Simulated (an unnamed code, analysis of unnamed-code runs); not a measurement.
# Where La_Li puts its levels in the gap of Li2ZnCl4 (Fd-3m)

Wanted: the transition levels of a substitutional impurity in Li2ZnCl4 (Fd-3m), from a cell of 56 host atoms with 1 Li taken out and 1 La put in.

Main program and level: unnamed code; place-levels on PBEsol runs: charge-transition levels and formation energies with image-charge correction and potential alignment at the atomic sites; PAW set soft_1.

## 1. The structure

The cell holds 56 atoms: 15 Li, 1 La, 8 Zn and 32 Cl. Its edges and angles: a = 10.232 Å, b = 10.232 Å, c = 10.232 Å, α = 90.0°, β = 90.0°, γ = 90.0°. It derives from Li2ZnCl4 (space group Fd-3m). Nearest the centre at fractional (0.625, 0.625, 0.625): La12 at 0.00 Å, Cl26 at 2.52 Å, Cl51 at 2.52 Å, Cl48 at 2.52 Å, Cl56 at 2.52 Å, Cl40 at 2.52 Å, Cl44 at 2.52 Å, Li1 at 3.62 Å.

Known beforehand: the electronic dielectric constant, 3.24, and the static one, 8.04, from a response run on this crystal (DFPT, PBEsol) at that run's own cell.

The cell's shortest repeat is 10.2 Å.

## 2. The runs of each charge state

Levels follow from differences of total energies between charge states, each relaxed by itself.

Each atom starts 0.05 Å or so off its site in a random direction: a symmetric start keeps its symmetry, and would miss off-centre moves and Jahn–Teller distortions. Forces are taken at the zone centre alone. The cell holds 1 electron fewer than the neutral one, with a uniform background that keeps it neutral on the whole. The electron count is odd, so at least one spin is unpaired; this run locks the moment at 1 μB.

The sampling was tested on the host first: at the k-points planned (1x1x1 Gamma-centred) its energy lies 0.006 eV an atom from the dense-mesh value, under the bound of 0.02 eV set for this test; that bounds the host's error, not the defect's.

One of the inputs; charge, spin and start change from state to state.

qp1_M1.relax_smeared/input.yaml reads:

```yaml
crystal:
  lattice:
    - [10.23227833, 0.0, 0.0]
    - [0.0, 10.23227833, 0.0]
    - [0.0, 0.0, 10.23227833]
  atoms:
    - { symbol: Li, position: [0.375, 0.375, 0.625] }
    - { symbol: Li, position: [0.375, 0.875, 0.125] }
[... 1 atom line left out ...]
    - { symbol: Li, position: [0.875, 0.875, 0.625] }
[... 1 atom line left out ...]
    - { symbol: Li, position: [0.375, 0.625, 0.375] }
[... 1 atom line left out ...]
    - { symbol: Li, position: [0.875, 0.625, 0.875] }
[... 3 atom lines left out ...]
    - { symbol: Li, position: [0.625, 0.625, 0.625] }
[... 2 atom lines left out ...]
    - { symbol: Li, position: [0.625, 0.375, 0.375] }
    - { symbol: Li, position: [0.625, 0.875, 0.875] }
[... 1 atom line left out ...]
    - { symbol: Zn, position: [0.0, 0.5, 0.5] }
    - { symbol: Zn, position: [0.5, 0.0, 0.5] }
    - { symbol: Zn, position: [0.5, 0.5, 0.0] }
[... 1 atom line left out ...]
    - { symbol: Zn, position: [0.25, 0.75, 0.75] }
    - { symbol: Zn, position: [0.75, 0.25, 0.75] }
    - { symbol: Zn, position: [0.75, 0.75, 0.25] }
[... 1 atom line left out ...]
    - { symbol: Cl, position: [0.37837204, 0.62162796, 0.62162796] }
[... 6 atom lines left out ...]
    - { symbol: Cl, position: [0.37837204, 0.37837204, 0.37837204] }
[... 6 atom lines left out ...]
    - { symbol: Cl, position: [0.87162796, 0.62837204, 0.62837204] }
[... 3 atom lines left out ...]
    - { symbol: Cl, position: [0.62837204, 0.87162796, 0.62837204] }
[... 3 atom lines left out ...]
    - { symbol: Cl, position: [0.62837204, 0.62837204, 0.87162796] }
[... 2 atom lines left out ...]
    - { symbol: Cl, position: [0.62162796, 0.37837204, 0.62162796] }
[... 4 atom lines left out ...]
    - { symbol: Cl, position: [0.62162796, 0.62162796, 0.37837204] }
  supercell: [1, 1, 1]
  defects: [{ substitution: { at: 11, symbol: La } }]
total_charge: 1
basis:
  ecutwfc: 420
  xc_grid: 2
hamiltonian:
  xc: pbesol
  pseudopotentials: { kind: paw, paw: { folder: soft_1 }, xc_functional: pbe }
kpoints:
  mp_grid: { grid: [1, 1, 1] }
magnetization:
  spin_polarized: true
  initial_magnetization: 1
  spin_locking: { lock_magnetization: hard }
scf:
  occupations: { method: fermi_dirac, width: 0.01 }
  max_iter: 80
output:
  forces: true
  charged_corrections: { epsilon: 3.24, static_epsilon: 8.04 }
relax:
  f_tol: 0.01
  max_steps: 80
  random_displacement: { amplitude: 0.05, seed: 8428 }
checkpoint:
  write: "../qp1_M1.relax_smeared.run"
  compress: false
  write_wavefunctions: true
  write_every: 100000
```

On the command line:

```sh
$ dft run input.yaml --threads 4 --pin off --max-ram 7536MiB --backend cpu --events-out ev --progress --plain --runs-dir out
```

The run of this state that the levels use, under PBEsol:

qp1_M1.point/input.yaml reads:

```yaml
crystal:
  checkpoint: "../qp1_M1.relax_smeared.run"
  host: checkpoint
total_charge: 1
basis:
  ecutwfc: 420
  xc_grid: 2
hamiltonian:
  xc: pbesol
  pseudopotentials: { kind: paw, paw: { folder: soft_1 }, xc_functional: pbe }
kpoints:
  mp_grid: { grid: [1, 1, 1] }
magnetization:
  spin_polarized: true
  initial_magnetization: 1
  spin_locking: { lock_magnetization: hard }
scf:
  occupations: { method: fermi_dirac, width: 0.01 }
  max_iter: 80
output:
  forces: true
  eigenvalues: true
  charged_corrections:
    epsilon: 3.24
    static_epsilon: 8.04
    defect_position: [0.625, 0.625, 0.625]
  eigenstates: { localisation: true }
  populations: true
  efg: {}
  band_densities: [{ bands: [v1, v1] }, { bands: [c1, c1] }]
  write_density: true
  write_potential: true
  volumetric_format: npy
  elf: true
checkpoint:
  read: "../qp1_M1.relax_smeared.run"
  write: "../qp1_M1.point.run"
  compress: false
  write_wavefunctions: false
  write_every: 100000
```

Relaxations under PBEsol at the zone centre alone; times on 4 threads of Arm Neoverse V1, shared host:

| charge | moment (μB) | occupations | outcome | steps | largest displacement against the far atoms (Å) | time |
| --- | --- | --- | --- | --- | --- | --- |
| +1 | 1 | fermi-dirac | converged | 6 | 0.23 | 1.7 min |
| +2 | 0 | fermi-dirac | converged | 6 | 0.24 | 44 s |

Single points under PBEsol at the zone centre alone; times on 4 threads of Arm Neoverse V1, shared host:

| charge | moment (μB) | occupations | outcome | time |
| --- | --- | --- | --- | --- |
| +1 | 1 | fermi-dirac | converged | 19 s |
| +2 | 0 | fermi-dirac | converged | 6.5 s |

Distances (Å) from La12 to the nearest atoms after relaxation with PBEsol:

| charge | moment (μB) | 1. | 2. | 3. | 4. | 5. | 6. |
| --- | --- | --- | --- | --- | --- | --- | --- |
| +1 | 1 | Cl 2.75 | Cl 2.75 | Cl 2.75 | Cl 2.75 | Cl 2.75 | Cl 2.75 |
| +2 | 0 | Cl 2.75 | Cl 2.75 | Cl 2.75 | Cl 2.75 | Cl 2.75 | Cl 2.75 |

## 3. place-levels, PBEsol

A charged cell interacts with its images and the background, and its potential has another zero than the host's. place-levels removes the first by a point-charge model, screened by the static dielectric constant since the ions have relaxed around the charge, and the second by comparing potentials at atoms far from the defect.

The host is a run of the defect-free crystal in the same cutoffs, grids and k-points, so that basis and sampling errors cancel in part in the differences. Its band edges come from a run of the primitive cell that searches the zone for them. Chemical potentials are energies per atom of Li (bcc) and La (dhcp), run with the same functional and cutoff.

levels.point.yaml reads:

```yaml
host:
  run: host.point.run
  levels_from: { run: edges.point.run }
states: [qp1_M1.point.run, qp2.point.run]
geometry_from:
  qp1_M1.point.run: qp1_M1.relax_smeared.run
  qp2.point.run: qp2.relax_smeared.run
  host.point.run: host.relax.run
chemical_potentials:
  Li:
    energy: -202.997011
    dataset: <sha256 of the dataset>
  La:
    energy: -6161.471795
    dataset: "<sha256 of the dataset>"
epsilon: 3.24
static_epsilon: 8.04
vertical:
  - { from: qp1_M1.point.run, to: qp1_M1.point_neutral.run }
  - { from: qp2.point.run, to: qp2.point_neutral.run }
```

On the command line:

```sh
$ dft place-levels levels.point.yaml -- --threads 4 --pin off --max-ram 7536MiB
```

Numbers of over 12 decimals in the logs are rounded to 6 here.

The program printed:

```text
[... repeated set-up lines and file paths are left out, and long positions are rounded to six places ...]
(+2/+1) 3.203 eV above the valence edge, 0.989 eV under the conduction edge
formation energy of charge +2: -5.528 eV with the Fermi level at the valence edge
formation energy of charge +1: -2.325 eV with the Fermi level at the valence edge
vertical +1 to 0: no energy, since no alignment is typed
  the change from vertical[0].from (qp1_M1.point.run) to vertical[0].to (qp1_M1.point_neutral.run): by its potential at epsilon 3.24 it stands at 0.625 0.624 0.626, with an rms radius of about 6.1 Å (3.5 3.5 3.5 Å across the planes of the cell's vectors); [...]
vertical +2 to 0: no energy, since no alignment is typed
  the change from vertical[1].from (qp2.point.run) to vertical[1].to (qp2.point_neutral.run): by its potential at epsilon 3.24 it stands at 0.624 0.624 0.624, with an rms radius of about 5.2 Å (3.0 3.0 3.0 Å across the planes of the cell's vectors); [...]
  edges by pbesol of host.levels_from (edges.point.run), its mesh sampled to repeats of 36.18 Å (the valence edge -0.009 eV and the conduction edge -0.003 eV from those of the host's own run), gap 4.193 eV; the host is sampled to repeats of 10.23 Å
  the defect's cells are sampled to repeats of 10.23 Å, like sampling
  charge +2: -69494.6993 eV with its correction of +1.774 eV, at epsilon 8.04, aligned at sites: +0.3902 eV, mean over 29 atomic sites at or beyond 5.12 Å from the defect at [0.6250, 0.6250, 0.6250], with +0.000000 for the charge's moments and without [...]
  charge +1: -69489.3357 eV with its correction of +0.708 eV, at epsilon 8.04, aligned at sites: +0.4600 eV, mean over 29 atomic sites at or beyond 5.12 Å from the defect at [0.6250, 0.6250, 0.6250], with -0.000000 for the charge's moments and without [...]
  of states[1] (qp2.point.run): it parts from the run at its places by a charge that spreads by about 3 Å along one vector (1.8 Å or more is wide), by its potential at epsilon 3.24, taken for that of held ions (one typed too small widens it), where the cell [...]
  of states[0] (qp1_M1.point.run): it parts from the run at its places by a charge that spreads by about 3.5 Å along one vector (1.8 Å or more is wide), by its potential at epsilon 3.24, taken for that of held ions (one typed too small widens it), where the [...]
  of vertical[0].from (qp1_M1.point.run): its only k-point is the zone centre, where a defect's energies can be off by tenths of an eV or more: see "From the zone centre to a mesh" in the quickstart; stability_check_not_made; [...]
  of vertical[0].to (qp1_M1.point_neutral.run): its only k-point is the zone centre, where a defect's energies can be off by tenths of an eV or more: see "From the zone centre to a mesh" in the quickstart
  of vertical[1].from (qp2.point.run): its only k-point is the zone centre, where a defect's energies can be off by tenths of an eV or more: see "From the zone centre to a mesh" in the quickstart; [...]
  of vertical[1].to (qp2.point_neutral.run): its only k-point is the zone centre, where a defect's energies can be off by tenths of an eV or more: see "From the zone centre to a mesh" in the quickstart
```

Elapsed: 0.32 s, on 4 threads of Arm Neoverse V1, shared host.

Levels between the charges placed, in eV above the valence top:

|  | gap (eV) | (+2/+1) |
| --- | --- | --- |
| PBEsol | 4.19 | 3.20 |

Corrections by state:

| charge | moment (μB) | image terms and alignment (eV) | band filling (eV) | ε used | over the lowest of its charge, as the program ranks them, band filling apart (eV) |
| --- | --- | --- | --- | --- | --- |
| +2 | 0.0 | 1.774 | - | 8.04 | 0.000 |
| +1 | 1.0 | 0.708 | - | 8.04 | 0.000 |

The charged structures listed were also run neutral, and place-levels reads from each pair, by the potential or the spins, how wide the charge is by which they differ; that can be the carrier of either run.

| charge | rms radius (Å) | spread where it is widest against the cell (Å) | wide from (Å) | reading |
| --- | --- | --- | --- | --- |
| +2 | 5.2 | 3.02 | 1.77 | wide |
| +1 | 6.1 | 3.50 | 1.77 | wide |

The neutral runs of these pairs need not share the spin of the lowest neutral state, and very wide values only mean spread over the cell.

From the program's caveats on the states, each cut to its opening words:

- charge +2: it parts from the run at its places by a charge that spreads by about 3 Å along one vector (1.8 Å or more is wide), by its potential at epsilon 3.24, taken for [...]
- charge +2, +1 (1 μB): its only k-point is the zone centre, where a defect's energies can be off by tenths of an eV or more
- charge +1 (1 μB): it parts from the run at its places by a charge that spreads by about 3.5 Å along one vector (1.8 Å or more is wide), by its potential at epsilon 3.24, taken [...]
- charge +1 (1 μB): its alignment with the host at atomic sites is doubtful: the mean over the far sites moves by -0.0661 eV from their farther parts to their nearer, more than [...]
- charge +1 (1 μB): flagged: stability check not made

Chemical potentials of the elements' reference phases, run alike. Formation energies (elemental references), with the Fermi level at the valence top and at the conduction bottom (gap 4.19 eV):

| charge | at valence top (eV) | at conduction bottom (eV) | correction included (eV) |
| --- | --- | --- | --- |
| +2 | -5.53 | 2.86 | 1.77 |
| +1 | -2.32 | 1.87 | 0.71 |

| Fermi level (eV) | lowest formation energy (eV) |
| --- | --- |
| 0.00 | -5.53 |
| 0.38 | -4.77 |
| 0.76 | -4.00 |
| 1.14 | -3.24 |
| 1.52 | -2.48 |
| 1.90 | -1.72 |
| 2.29 | -0.95 |
| 2.67 | -0.19 |
| 3.05 | 0.57 |
| 3.43 | 1.11 |
| 3.81 | 1.49 |
| 4.19 | 1.87 |

## 4. What came out

```
gap of the host                                                             : 4.19 eV (PBEsol)
level (plus 2/plus 1)                                                       : 3.20 eV above the valence top
lowest of the charges placed, just above the valence top (0.02 eV)          : +2
lowest of the charges placed, just below the conduction bottom (0.02 eV)    : +1
lowest formation energy at mid-gap of the charges run, elemental references : -1.34 eV
```

**Reading.** Of the charges placed (+1 and +2), the lowest changes at 3.20 eV (+2/+1) above the valence top, in a gap of 4.19 eV. (+2/+1) lies nearer to a band edge than the share of the finite-size correction in it (1.07 eV), and that correction holds for a localised charge alone. Charges above +2 and below +1 were not placed, so these runs say nothing of levels that involve them. States placed: +2 at 0 μB; +1 at 1 μB. Other spin states or structures, where not listed, weren't placed. Corrections reach 1.8 eV, so the cell is small for these charges and their levels are rough. La is taken at its element; compounds, which aren't counted here, bound the chemical potentials and would shift these formation energies. The program doubts the alignment of potentials for at least one state, a sign that the cell is small. What this leaves open: sampling at the zone centre alone can move energies of charged and open-shell states by tenths of an eV or more in cells of this size; PBEsol makes the gap too small and tends to spread out bound carriers; where a gas molecule sets a chemical potential or the host's formation energy, its binding is uncorrected; spin–orbit coupling, which can matter with heavy atoms, is left out.

[Logs are printed without paths, hosts, clocks, repeated set-up lines and the standing remarks that a program may print on its own settings, such as how far it seeks lower states.]

[Hosts, paths, dates, database ids (printed as entryN), source tags and the programs' standing remarks are cut or masked in the printed files.]

[Where a table of states has a column of steps, it counts the stored structures, which are thinned; the runs took as many ionic steps or more.]

[A defect's name tells the site on which it was built; relaxed atoms can leave that site.]

[For some hosts the program warned that the k-mesh of the response run may be too coarse for force constants and the static dielectric constant; such warnings are not shown here.]
